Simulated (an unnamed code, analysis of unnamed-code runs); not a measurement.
# Se_Bi in monolayer Bi2Se3: energy, spin and levels, part 2 of 3

Question: what does Se_Bi cost in monolayer Bi2Se3, which spin state does it take, and where do its states lie against the vacuum level? Model: a cell of 45 host atoms with 1 Bi taken out and 1 Se put in, with vacuum above and below.

unnamed code; plane-wave PAW DFT, PBE; supercells relaxed in a periodic cell with vacuum, the primitive cell and the final single points with the Coulomb interaction cut along the normal.

So far. Step 4 (Band edges against the vacuum level): The band edges were searched for over the zone, on the density of this mesh. The valence top lies 5.98 eV and the conduction bottom 5.12 eV below the vacuum level: a gap of 0.87 eV.

## Step 5: Relaxing the neutral defect

Level of this step: plane-wave PAW DFT, PBE, fully periodic cell with vacuum; relaxation of a defect in a monolayer at fixed charge, a uniform background where charged (unnamed code).

Atoms start from random displacements, so no symmetry is imposed. The relaxation runs in a plain periodic cell, 21 Å high against 41 Å with the cut-off, with 14 Å between the perfect sheet and its image; that is cheaper, but a defect with a dipole feels the field of its images there. The electron count is odd, and the moment is held at 1 μB.

The input, q0_M1.relax/input.yaml:

```yaml
crystal:
  lattice:
    - [12.55248199, 0.0, 0.0]
    - [-6.276241, 10.87076829, 0.0]
    - [0.0, 0.0, 21.0]
  atoms:
    - { symbol: Bi, position: [0.11111111, 0.22222222, 0.59309645] }
    - { symbol: Bi, position: [0.22222222, 0.11111111, 0.40690355] }
    - { symbol: Se, position: [0.33333333, 0.33333333, 0.5] }
    - { symbol: Se, position: [0.11111111, 0.22222222, 0.33248867] }
    - { symbol: Se, position: [0.22222222, 0.11111111, 0.66751133] }
    - { symbol: Bi, position: [0.11111111, 0.55555556, 0.59309645] }
    - { symbol: Bi, position: [0.22222222, 0.44444444, 0.40690355] }
    - { symbol: Se, position: [0.33333333, 0.66666667, 0.5] }
    - { symbol: Se, position: [0.11111111, 0.55555556, 0.33248867] }
    - { symbol: Se, position: [0.22222222, 0.44444444, 0.66751133] }
    - { symbol: Bi, position: [0.11111111, 0.88888889, 0.59309645] }
    - { symbol: Bi, position: [0.22222222, 0.77777778, 0.40690355] }
    - { symbol: Se, position: [0.33333333, 1.0, 0.5] }
    - { symbol: Se, position: [0.11111111, 0.88888889, 0.33248867] }
    - { symbol: Se, position: [0.22222222, 0.77777778, 0.66751133] }
    - { symbol: Bi, position: [0.44444444, 0.22222222, 0.59309645] }
    - { symbol: Bi, position: [0.55555556, 0.11111111, 0.40690355] }
    - { symbol: Se, position: [0.66666667, 0.33333333, 0.5] }
    - { symbol: Se, position: [0.44444444, 0.22222222, 0.33248867] }
    - { symbol: Se, position: [0.55555556, 0.11111111, 0.66751133] }
    - { symbol: Bi, position: [0.44444444, 0.55555556, 0.59309645] }
    - { symbol: Se, position: [0.55555556, 0.44444444, 0.40690355] }
    - { symbol: Se, position: [0.66666667, 0.66666667, 0.5] }
    - { symbol: Se, position: [0.44444444, 0.55555556, 0.33248867] }
    - { symbol: Se, position: [0.55555556, 0.44444444, 0.66751133] }
    - { symbol: Bi, position: [0.44444444, 0.88888889, 0.59309645] }
    - { symbol: Bi, position: [0.55555556, 0.77777778, 0.40690355] }
    - { symbol: Se, position: [0.66666667, 1.0, 0.5] }
    - { symbol: Se, position: [0.44444444, 0.88888889, 0.33248867] }
    - { symbol: Se, position: [0.55555556, 0.77777778, 0.66751133] }
    - { symbol: Bi, position: [0.77777778, 0.22222222, 0.59309645] }
    - { symbol: Bi, position: [0.88888889, 0.11111111, 0.40690355] }
    - { symbol: Se, position: [1.0, 0.33333333, 0.5] }
    - { symbol: Se, position: [0.77777778, 0.22222222, 0.33248867] }
    - { symbol: Se, position: [0.88888889, 0.11111111, 0.66751133] }
    - { symbol: Bi, position: [0.77777778, 0.55555556, 0.59309645] }
    - { symbol: Bi, position: [0.88888889, 0.44444444, 0.40690355] }
    - { symbol: Se, position: [1.0, 0.66666667, 0.5] }
    - { symbol: Se, position: [0.77777778, 0.55555556, 0.33248867] }
    - { symbol: Se, position: [0.88888889, 0.44444444, 0.66751133] }
    - { symbol: Bi, position: [0.77777778, 0.88888889, 0.59309645] }
    - { symbol: Bi, position: [0.88888889, 0.77777778, 0.40690355] }
    - { symbol: Se, position: [1.0, 1.0, 0.5] }
    - { symbol: Se, position: [0.77777778, 0.88888889, 0.33248867] }
    - { symbol: Se, position: [0.88888889, 0.77777778, 0.66751133] }
basis:
  ecutwfc: 420
  xc_grid: 2
hamiltonian:
  xc: pbe
kpoints:
  mp_grid: { grid: [1, 1, 1] }
magnetization:
  spin_polarized: true
  initial_magnetization: 1
  spin_locking: { lock_magnetization: hard }
scf:
  occupations: { method: fixed }
  max_iter: 80
output:
  forces: true
relax:
  f_tol: 0.03
  max_steps: 80
  random_displacement: { amplitude: 0.05, seed: 9136 }
```

On the command line:

```bash
$ dft run input.yaml --threads 4 --pin off --max-ram 10362MiB --backend cpu --events-out ev --progress --plain --runs-dir out
```

Numbers of over 12 decimals in the logs are rounded to 6 here.

The program printed:

```text
[...]
Crystal: 45 atoms, lattice volume = 2865.558 Å³
Basis set: ecut = 420 eV, 55955 PW (Γ), exchange–correlation on 180×180×288 points (8 copies of the dense FFT grid, shifted against one another)
Bands: 423, of which v1, the nominal top of the filled ones, is band 352 counted from 1 (351 counted from 0)
Symmetry: 1 space group operations
k-points: 1
[...]
Starting moments: Σ|m| = 1 μB on 45 of 45 sites
[...]
SCF iter   1: F=—  HF=-363897.897599 eV  |F-HF|=—  |Δ(HF+E_count)|=         —  Δρ=1.10e-2 (↑1.09e-2 ↓1.10e-2)  dr2=3.51e1  dr2_m=5.40e-2  M=1.000 μB ∫|m|=1.029 μB  β_m=0.30  ethr=3.10e-3  ⟨swp⟩=5.0  Hψ=2568  notcnv=0  defer=138
[...]
spin=Collinear: Resta preconditioning applied to the charge; magnetization (m = ρ↑ − ρ↓) channel mixes plain (no charge-response kernel on spin).
SCF iter   2: F=—  HF=-363891.457297 eV  |F-HF|=—  |Δ(HF+E_count)|=    6.44e0  Δρ=5.69e-3 (↑5.69e-3 ↓5.60e-3)  dr2=6.73e0  dr2_m=2.61e-2  M=1.000 μB ∫|m|=1.044 μB  β_m=0.36  ethr=3.10e-3  ⟨swp⟩=2.0  Hψ=1038  notcnv=0  defer=137
[...]
SCF iter  12: F=-363890.205591 eV  HF=-363890.205591 eV  |F-HF|=3.96e-7  |Δ(HF+E_count)|=   2.95e-6  Δρ=3.56e-6 (↑3.56e-6 ↓2.48e-6)  dr2=1.66e-6  dr2_m=8.10e-8  M=1.000 μB ∫|m|=1.167 μB  ethr=7.53e-10  ⟨swp⟩=3.0  Hψ=2008  notcnv=0
SCF 1 converged in 12 iterations: F = -363890.205591 eV  dr2 = 1.66e-6
[...]
relax step   1: F+E_penalty+E_count = -363890.20559109 eV  Δ(F+E_penalty+E_count) = +0.000e0 eV  max|allowed force component| = 7.893e-1 eV/Å  Δτ_max = 0.0000 Å  (12 SCF iters, dr2 threshold 2.25e-5 eV, accepted)
[...]
relax step   2: F+E_penalty+E_count = -363890.93361334 eV  Δ(F+E_penalty+E_count) = -7.280e-1 eV  max|allowed force component| = 5.547e-1 eV/Å  Δτ_max = 0.1948 Å  (9 SCF iters, dr2 threshold 3.89e-5 eV, accepted)
relax step   3: F+E_penalty+E_count = -363891.15210449 eV  Δ(F+E_penalty+E_count) = -2.185e-1 eV  max|allowed force component| = 3.316e-1 eV/Å  Δτ_max = 0.1617 Å  (9 SCF iters, dr2 threshold 1.92e-5 eV, accepted)
relax step   4: F+E_penalty+E_count = -363891.19990138 eV  Δ(F+E_penalty+E_count) = -4.780e-2 eV  max|allowed force component| = 2.238e-1 eV/Å  Δτ_max = 0.1420 Å  (8 SCF iters, dr2 threshold 3.93e-5 eV, accepted)
relax step   5: F+E_penalty+E_count = -363891.22750228 eV  Δ(F+E_penalty+E_count) = -2.760e-2 eV  max|allowed force component| = 2.958e-2 eV/Å  Δτ_max = 0.0737 Å  (7 SCF iters, dr2 threshold 1.79e-5 eV, accepted)
[...]
relax step   6: F+E_penalty+E_count = -363891.22750345 eV  Δ(F+E_penalty+E_count) = -1.170e-6 eV  max|allowed force component| = 2.966e-2 eV/Å  Δτ_max = 0.0000 Å  (5 SCF iters, accepted)
SCF converged after 5 iterations
Magnetization: 1.0000 μB (352.0000 up, 351.0000 down)
Absolute magnetization: 1.1722 μB (∫|ρ↑−ρ↓|, with the PAW one-centre terms)
[...]
Per-site moments (μB) at R_I (Å): [(0.018471, 1.169763), (0.016324, 1.181241), (0.0076506, 1.252074), [... 42 left out ...]
Free energy (F): -363891.227503 eV
[...]
Internal energy: -363891.227503 eV  (E = F + TS)
E sigma→0 (E₀):  -363891.227503 eV
Fermi energy:    0.970892 (↑ 0.970892, ↓ 0.214187) eV
[...]
--- Forces (eV/Å), atoms counted from 1 ---
  atom   1  Bi    -0.00781694     0.00278052     0.01356127
  atom   2  Bi     0.00494210     0.00732807     0.01841387
  atom   3  Se    -0.00357389    -0.00861779    -0.01619681
  [... 13 atoms left out ...]
  atom  17  Bi    -0.00023349    -0.00116388     0.02010883
  atom  18  Se     0.00576651    -0.00129021    -0.01941402
  atom  19  Se    -0.00009340     0.00485936     0.00107376
  [... 2 atoms left out ...]
  atom  22  Se     0.00394704     0.01348752     0.01869617
  atom  23  Se    -0.00045223     0.00396106    -0.01721768
  atom  24  Se    -0.00110272    -0.00299422     0.00551944
  [... 12 atoms left out ...]
  atom  37  Bi    -0.00904662     0.00296666     0.01460865
  [... 1 atom left out ...]
  atom  39  Se    -0.00269825    -0.00794659     0.00516223
  [... 2 atoms left out ...]
  atom  42  Bi    -0.00332156    -0.01036781     0.01769439
  [... 3 atoms left out ...]
  max |Σ_I F_I| component: 2.48e-4 eV/Å
--- Relaxed structure (6 steps of the walk, 6 accepted, 0 SCFs on fresh bases) ---
  F+E_penalty+E_count = -363891.22750345 eV   max|allowed force component| = 2.966e-2 eV/Å
  atoms:
    - { symbol: Bi, position: [0.114184, 0.223806, 0.593076] }
    - { symbol: Bi, position: [0.218771, 0.111166, 0.410084] }
    - { symbol: Se, position: [0.331668, 0.332846, 0.498498] }
    [... 13 atoms left out ...]
    - { symbol: Bi, position: [0.557751, 0.111513, 0.409992] }
    - { symbol: Se, position: [0.666294, 0.332593, 0.498419] }
    - { symbol: Se, position: [0.452732, 0.240404, 0.338269] }
    [... 2 atoms left out ...]
    - { symbol: Se, position: [0.554589, 0.443917, 0.392026] }
    - { symbol: Se, position: [0.666448, 0.667604, 0.498450] }
    - { symbol: Se, position: [0.453340, 0.545695, 0.338260] }
    [... 12 atoms left out ...]
    - { symbol: Bi, position: [0.887806, 0.441318, 0.410006] }
    [... 1 atom left out ...]
    - { symbol: Se, position: [0.758272, 0.546126, 0.338327] }
    [... 2 atoms left out ...]
    - { symbol: Bi, position: [0.887740, 0.780136, 0.410033] }
    [... 3 atoms left out ...]
```

Run time: 4.4 min. Hardware: 4 threads of Arm Neoverse V2, shared host; peak memory 5.8 GiB; 17 min of CPU time.

In the next tables energies count from the displaced start, and moves from the positions in the input.

Step by step:

```csv
step,energy less that of the first step (eV),largest force component (eV/Å)
1,0.0000,0.7893
2,-0.7280,0.5547
3,-0.9465,0.3316
4,-0.9943,0.2238
5,-1.0219,0.0296
6,-1.0219,0.0297
```

The atoms that moved most (Å, from the sites as typed, ahead of the random displacement, the mean shift of all atoms taken out):

```
atom      dx      dy      dz  length
Se22  -0.001  -0.003  -0.305   0.305
Se24   0.181  -0.105   0.128   0.246
Se39  -0.178  -0.100   0.130   0.242
Se19  -0.002   0.200   0.128   0.238
 Bi7  -0.012  -0.034   0.075   0.083
 Bi2  -0.036   0.003   0.074   0.082
Bi42  -0.021   0.028   0.073   0.081
Bi27   0.021   0.030   0.071   0.080
```

Neighbours of the ideal centre at the end:

```
atom  distance (Å)
Se22         0.313
Se39         2.633
Se24         2.640
Se19         2.645
Se18         3.090
Se23         3.095
 Se3         3.102
Bi37         4.191
Bi42         4.192
Bi17         4.193
Bi27         4.202
 Bi7         4.205
 Bi2         4.206
```

Among the atoms that came to bonding distance: Se19–Se22 2.48 Å (from 2.88); Se24–Se22 2.48 Å (from 2.88); Se39–Se22 2.48 Å (from 2.88).

With the common shift of the atoms taken out, the largest displacement is 0.31 Å, and the sheet with its defect is -0.09 Å thicker than the perfect one.

[end of part 2 of 3]

[Logs are printed without paths, hosts, clocks, repeated set-up lines and the standing remarks that a program may print on its own settings, such as how far it seeks lower states.]

[Hosts, paths, dates, database ids (printed as entryN), source tags and the programs' standing remarks are cut or masked in the printed files.]

[Maps of the electrostatic potential energy from the unnamed code leave out the sawtooth potential of an applied field or a dipole correction, so their vacuum need not be flat.]
